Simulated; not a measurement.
# O_i (void) (−2) in a 128-atom cell of C (Fd-3m), part 2 of 2

Aim: the structure, spin and electronic states of O_i (void) in C (Fd-3m) with charge −2. The model is a cell of 128 host atoms with 1 O put in.

Plane-wave PAW DFT, PBEsol; relaxation and single points of a defect supercell at fixed charge in a uniform background.

So far. Step 2 (Geometry, PBEsol): Among the atoms that came to bonding distance: C56–O129 1.28 Å (from 1.78).

### Step 3. Single point on the relaxed structure

Level of this step: plane-wave PAW DFT, PBEsol; single point of a charged defect supercell on the structure relaxed with PBEsol; PAW set soft_1.

Defect states can disperse in a cell of this size, so the energy is taken again at a 2×2×2 shifted mesh, on the relaxed structure. This run also reports how far each state near the gap is spread, and the spin density at the nuclei.

The sampling is now a 2×2×2 shifted mesh.

File qm2_M2.point/input.yaml:

```yaml
crystal:
  checkpoint: "../qm2_M2.relax.run"
  host: checkpoint
total_charge: -2
basis:
  ecutwfc: 420
  xc_grid: 2
hamiltonian:
  xc: pbesol
  pseudopotentials: { kind: paw, paw: { folder: soft_1 }, xc_functional: pbe }
kpoints:
  mp_grid: { grid: [2, 2, 2], shift: [0.5, 0.5, 0.5] }
magnetization:
  spin_polarized: true
  initial_magnetization: 2
  spin_locking: { lock_magnetization: hard }
scf:
  occupations: { method: fermi_dirac, width: 0.01 }
  max_iter: 100
output:
  forces: true
  eigenvalues: true
  charged_corrections:
    epsilon: 5.87
    static_epsilon: 5.87
    defect_position: [0.1875, 0.6875, 0.6875]
  eigenstates: { localisation: true }
  populations: true
  efg: {}
checkpoint:
  read: "../qm2_M2.relax.run"
  write: "../qm2_M2.point.run"
  compress: false
  write_wavefunctions: false
  write_every: 100000
```

Run with:

```
dft run input.yaml --threads 4 --pin off --max-ram 7536MiB --backend cpu --events-out ev --progress --plain --runs-dir out
```

Numbers of over 12 decimals in the logs are rounded to 6 here.

The program printed:

```text
[...]
crystal.checkpoint: the structure is that of <dir>, a `relax` run, at its step 20: its result, under pbesol at a charge of -2 e; 129 atoms read, 0 with a starting moment; crystal.structure_sha256 for this input is
[...]
Crystal: 129 atoms, lattice volume = 718.100 Å³
Basis set: ecut = 420 eV, 14163 PW (Γ), exchange–correlation on 144×144×144 points (8 copies of the dense FFT grid, shifted against one another)
Bands: 390, of which v1, the nominal top of the filled ones, is band 260 counted from 1 (259 counted from 0)
Symmetry: 1 space group operations
[...]
k-points: 4 of 8 (time reversal used)
[...]
Stability of the state it starts from, as read at its close in the collinear treatment: not read negative (Ritz values of 1 − χ₀K, real part plus size of imaginary part, from 0.95 to 1.5, by its mixing steps under no symmetry); [...]
Starting moments: Σ|m| = 2 μB on 129 of 129 sites; this step starts from the density that it was given
[...]
iter 1 solved again at ethr=1.44e-5 eV; its pass at ethr=3.10e-3 eV (dr2=7.49e-2 eV) is discarded
[...]
SCF iter   8: F=-32088.735857 eV  HF=-32088.735857 eV  |F-HF|=2.40e-10  |Δ(HF+E_count)|=   2.79e-9  Δρ=1.71e-7 (↑1.71e-7 ↓1.68e-7)  dr2=6.20e-10  dr2_m=4.01e-11  M=2.000 μB ∫|m|=2.001 μB  ethr=2.01e-12  ⟨swp⟩=3.0  Hψ=5654  notcnv=0
SCF 1 converged in 8 iterations: F = -32088.735857 eV  dr2 = 6.20e-10
[...]
SCF converged after 8 iterations
[...]
Magnetization: 2.0000 μB (261.0000 up, 259.0000 down)
Absolute magnetization: 2.0012 μB (∫|ρ↑−ρ↓|, with the PAW one-centre terms)
[...]
Per-site moments (μB) at R_I (Å): [(0.00541559, 0.632530), (0.0049037, 0.632775), (0.00471531, 0.633290), [... 126 left out ...]
Free energy (F): -32088.735857 eV
[...]
Internal energy: -32088.735198 eV  (E = F + TS)
E sigma→0 (E₀):  -32088.735527 eV
Entropy (-TS):   -0.000659 eV (-0.005 meV/atom)
Fermi energy:    17.941637 (↑ 18.058946, ↓ 15.653228) eV
[...]
--- Forces (eV/Å), atoms counted from 1 ---
  atom   1  C     -0.00012349     0.15388721    -0.02267620
  atom   2  C     -0.03085808    -0.08531167     0.02520732
  [... 21 atoms left out ...]
  atom  24  C     -0.04359848    -0.10341361    -0.02992895
  [... 5 atoms left out ...]
  atom  30  C     -0.06834194    -0.07618927    -0.09079813
  atom  31  C     -0.02994759    -0.06330871     0.10976718
  atom  32  C      0.04201148     0.03019160    -0.21895154
  [... 21 atoms left out ...]
  atom  54  C      0.08665613     0.10704978    -0.38033437
  atom  55  C      0.03424462     0.06748253     0.44811179
  [... 5 atoms left out ...]
  atom  61  C      0.17508664    -0.03371784     0.08161461
  atom  62  C     -0.17305073    -0.08106663     0.03378625
  atom  63  C     -0.08547137     0.36993174    -0.10709639
  [... 65 atoms left out ...]
  atom 129  O      0.00618502     0.21272006    -0.20440357
  max |Σ_I F_I| component: 3.45e-6 eV/Å
--- PAW observables at the nuclei: V_zz in 10²¹ V/m², potentials from the cell's mean, atoms counted from 1 ---
  [... 46 lines on atoms farther from the defect left out ...]
  atom  24  C  V_zz =    -1.270429   η = 0.2784   by run symmetry: allowed
            electrostatic potential = -419.836637 V   contact ρ = 860.292631 e/Å³   contact ρ_s (e/Å³): all electrons +0.089633, valence +0.094028
  [... 10 lines on atoms farther from the defect left out ...]
  atom  30  C  V_zz =    -0.243646   η = 0.4735   by run symmetry: allowed
[...]
atom  31  C  V_zz =    +0.426650   η = 0.3875   by run symmetry: allowed
[...]
atom  32  C  V_zz =    +0.476532   η = 0.2424   by run symmetry: allowed
[...]
atom  54  C  V_zz =    -1.119264   η = 0.7218   by run symmetry: allowed
[...]
atom  55  C  V_zz =    +2.209425   η = 0.0979   by run symmetry: allowed
[...]
atom  61  C  V_zz =    +0.678876   η = 0.2406   by run symmetry: allowed
[...]
atom  62  C  V_zz =    +0.678977   η = 0.2412   by run symmetry: allowed
[...]
atom  63  C  V_zz =    -1.120456   η = 0.7151   by run symmetry: allowed
[...]
atom 129  O  V_zz =   +19.341538   η = 0.6166   by run symmetry: allowed
[...]
--- Charged-cell corrections in eV (Makov–Payne, q = -2.000 e, ε = 5.870) ---
[...]
E_corr1          = +1.582420  (monopole, q²α_M/2εL)
[...]
--- Band table (eV; the first three rows and the last of 8) ---
[...]
[... further k-points left out ...]
--- Löwdin populations: 129 sites ---
  site symbol       q [e]    m [muB]
     0      C      4.0008     0.0133
     1      C      4.0003     0.0121
  [... 21 atoms left out ...]
    23      C      4.0032     0.0135
  [... 5 atoms left out ...]
    29      C      3.9999     0.0144
    30      C      4.0023     0.0121
    31      C      3.9998     0.0131
  [... 21 atoms left out ...]
    53      C      3.9683     0.0272
    54      C      3.8431     0.0421
  [... 5 atoms left out ...]
    60      C      3.9930     0.0134
    61      C      3.9931     0.0134
    62      C      3.9684     0.0270
  [... 65 atoms left out ...]
   128      O      6.2714     0.0119
  spilling = 0.003709 (of n_electrons = 520.000000)
```

Elapsed: 4.1 min, on 4 threads of Arm Neoverse V1, shared host; peak memory 5.6 GiB; 16 min of CPU time.

Under PBEsol at a 2×2×2 shifted mesh the largest force component on this structure is 0.45 eV/Å, so it isn't at rest in these settings.

From eigenstates.tsv, first k-point; energies on the run's zero. The participation number counts the atoms that a state is spread over, of 129; bands count from 0.

| spin | band | energy (eV) | occupation | participation | largest share on | share |
| --- | --- | --- | --- | --- | --- | --- |
| down | 253 | 12.297 | 1.00 | 113.5 | O129 | 0.04 |
| down | 254 | 12.441 | 1.00 | 63.9 | O129 | 0.08 |
| down | 255 | 12.877 | 1.00 | 105.6 | O129 | 0.04 |
| down | 256 | 13.024 | 1.00 | 11.1 | O129 | 0.28 |
| down | 257 | 13.405 | 1.00 | 128.4 | C53 | 0.01 |
| down | 258 | 13.446 | 1.00 | 103.4 | O129 | 0.04 |
| down | 259 | 17.865 | 0.00 | 78.9 | C55 | 0.05 |
| down | 260 | 18.060 | 0.00 | 124.9 | C63 | 0.01 |
| down | 261 | 18.130 | 0.00 | 125.6 | C127 | 0.01 |
| down | 262 | 18.199 | 0.00 | 116.5 | C58 | 0.01 |
| down | 263 | 18.210 | 0.00 | 117.0 | C82 | 0.01 |
| up | 255 | 12.856 | 1.00 | 104.7 | O129 | 0.04 |
| up | 256 | 12.998 | 1.00 | 11.0 | O129 | 0.28 |
| up | 257 | 13.386 | 1.00 | 128.4 | C53 | 0.01 |
| up | 258 | 13.425 | 1.00 | 105.4 | O129 | 0.04 |
| up | 259 | 17.793 | 1.00 | 74.9 | C55 | 0.05 |
| up | 260 | 18.018 | 0.98 | 124.5 | C63 | 0.01 |
| up | 261 | 18.095 | 0.03 | 125.4 | C88 | 0.01 |
| up | 262 | 18.159 | 0.00 | 116.5 | C58 | 0.01 |
| up | 263 | 18.170 | 0.00 | 117.0 | C82 | 0.01 |
| up | 264 | 18.208 | 0.00 | 118.6 | C21 | 0.01 |
| up | 265 | 18.395 | 0.00 | 119.8 | C61 | 0.01 |

Under PBEsol at the first k-point of a 2×2×2 shifted mesh, the highest filled state is spin up, spread over 125 of 129 atoms, and the lowest empty one, 0.15 eV below it, is spin down, spread over 79 of 129 atoms.

Valence electrons by atom (Löwdin), nearest atoms first, with the excess over far atoms of the same element, which can also hold differences between inequivalent host sites (the log counts sites from 0):

```csv
atom,distance from the centre (Å),electrons,excess
O129,1.08,6.271,-
C31,1.52,4.002,0.001
C61,1.55,3.993,-0.008
C55,1.72,3.843,-0.158
C63,1.74,3.968,-0.033
C30,1.78,4.000,-0.001
C32,1.78,4.000,-0.001
C62,1.79,3.993,-0.008
```

The atoms' spheres hold 0.73 of the 2 μB, none over 0.02 μB.

Isotropic hyperfine couplings from the contact spin densities (Fermi contact term with core polarisation, no dipolar part), the largest:

```csv
atom,isotope,distance from the centre (Å),contact spin density (e/Å³),A (MHz)
C55,13C,1.72,0.327,27.2
C56,13C,2.04,0.326,27.1
O129,17O,1.08,0.477,-21.4
C10,13C,3.97,0.231,19.3
C73,13C,4.61,0.231,19.2
C54,13C,1.94,0.215,17.9
C63,13C,1.74,0.214,17.8
C51,13C,5.23,0.208,17.4
C40,13C,5.31,0.208,17.3
C53,13C,3.06,0.207,17.3
```

From the caveats of place-levels on the PBEsol run of this state at a 2×2×2 shifted mesh, each cut to its opening words:

- charge −2 (2 μB): it parts from the run at its places by a charge that spreads by about 3.1 Å along one vector (1.4 Å or more is wide), by its potential at epsilon 5.87, taken [...]
- charge −2 (2 μB): a band-filling correction moves a carrier to the host's band edge, which changes its energy by -1.549 eV
- charge −2 (2 μB): its moments are held at its close (magnetization.spin_locking), by a field of 0.097 eV a Bohr magneton, and its energy and levels are of the state that this [...]

### Step 4. Summary of results

* charge: −2
* total moment: 2.00 μB, locked in the input
* energy gained in the first finished relaxation of this state as set up: 19.00 eV, from the start as set up
* largest displacement from the places given at the start: 1.09 Å
* neighbours of O129: C 1.28, C 1.28, C 1.87, C 1.87, C 2.11, C 2.11 Å
* highest filled state at the first k-point: spin up, spread over 125 of 129 atoms
* lowest empty state at the first k-point: 0.15 eV below it, spin down, spread over 79 of 129 atoms

What this shows: At charge −2 the cell relaxes by 19.00 eV from its start (a figure that depends in part on that start) in its first finished relaxation; after the last one (PBEsol) atoms stand up to 1.09 Å from the places given at the start; at the first k-point the highest filled state is spread over 125 of 129 atoms and the lowest empty one lies 0.15 eV below it. place-levels (PBEsol) holds charge −2 at 2 μB (lowest) and 0 μB (0.60 eV over the lowest), and puts (−1/−2) at 4.08 eV (with band filling) above the valence top, with a gap of 4.02 eV. The energy fell by 19.002 eV from the randomly displaced start; against the sites as typed, O129 ends farthest off, by 1.09 Å, once the mean shift is taken out. O129 ends 1.08 Å from where it was put, so the defect's name tells the start alone. Against a neutral run at the same places, place-levels reads the difference in charge as wide (3.10 Å where it is widest against the cell, wide from 1.42 Å); the carrier so read can be that of either run. Under PBEsol at a 2×2×2 shifted mesh, the place-levels run that reads this state adds a band-filling term of -1.55 eV, which it does where it finds carriers beyond a band edge of the host. Under PBEsol the spin or a carrier reads as spread out; as far as it is, those hyperfine couplings shrink as the cell grows and aren't those of a centre alone. Limits: PBEsol makes the gap too small and tends to spread out bound carriers; force components of up to 0.45 eV/Å remain in a run at the final settings.

[Logs are printed without paths, hosts, clocks, repeated set-up lines and the standing remarks that a program may print on its own settings, such as how far it seeks lower states.]

[Hosts, paths, dates, database ids (printed as entryN), source tags and the programs' standing remarks are cut or masked in the printed files.]

[A defect's name tells the site on which it was built; relaxed atoms can leave that site.]

[For some hosts the program warned that the k-mesh of the response run may be too coarse for force constants and the static dielectric constant; such warnings are not shown here.]
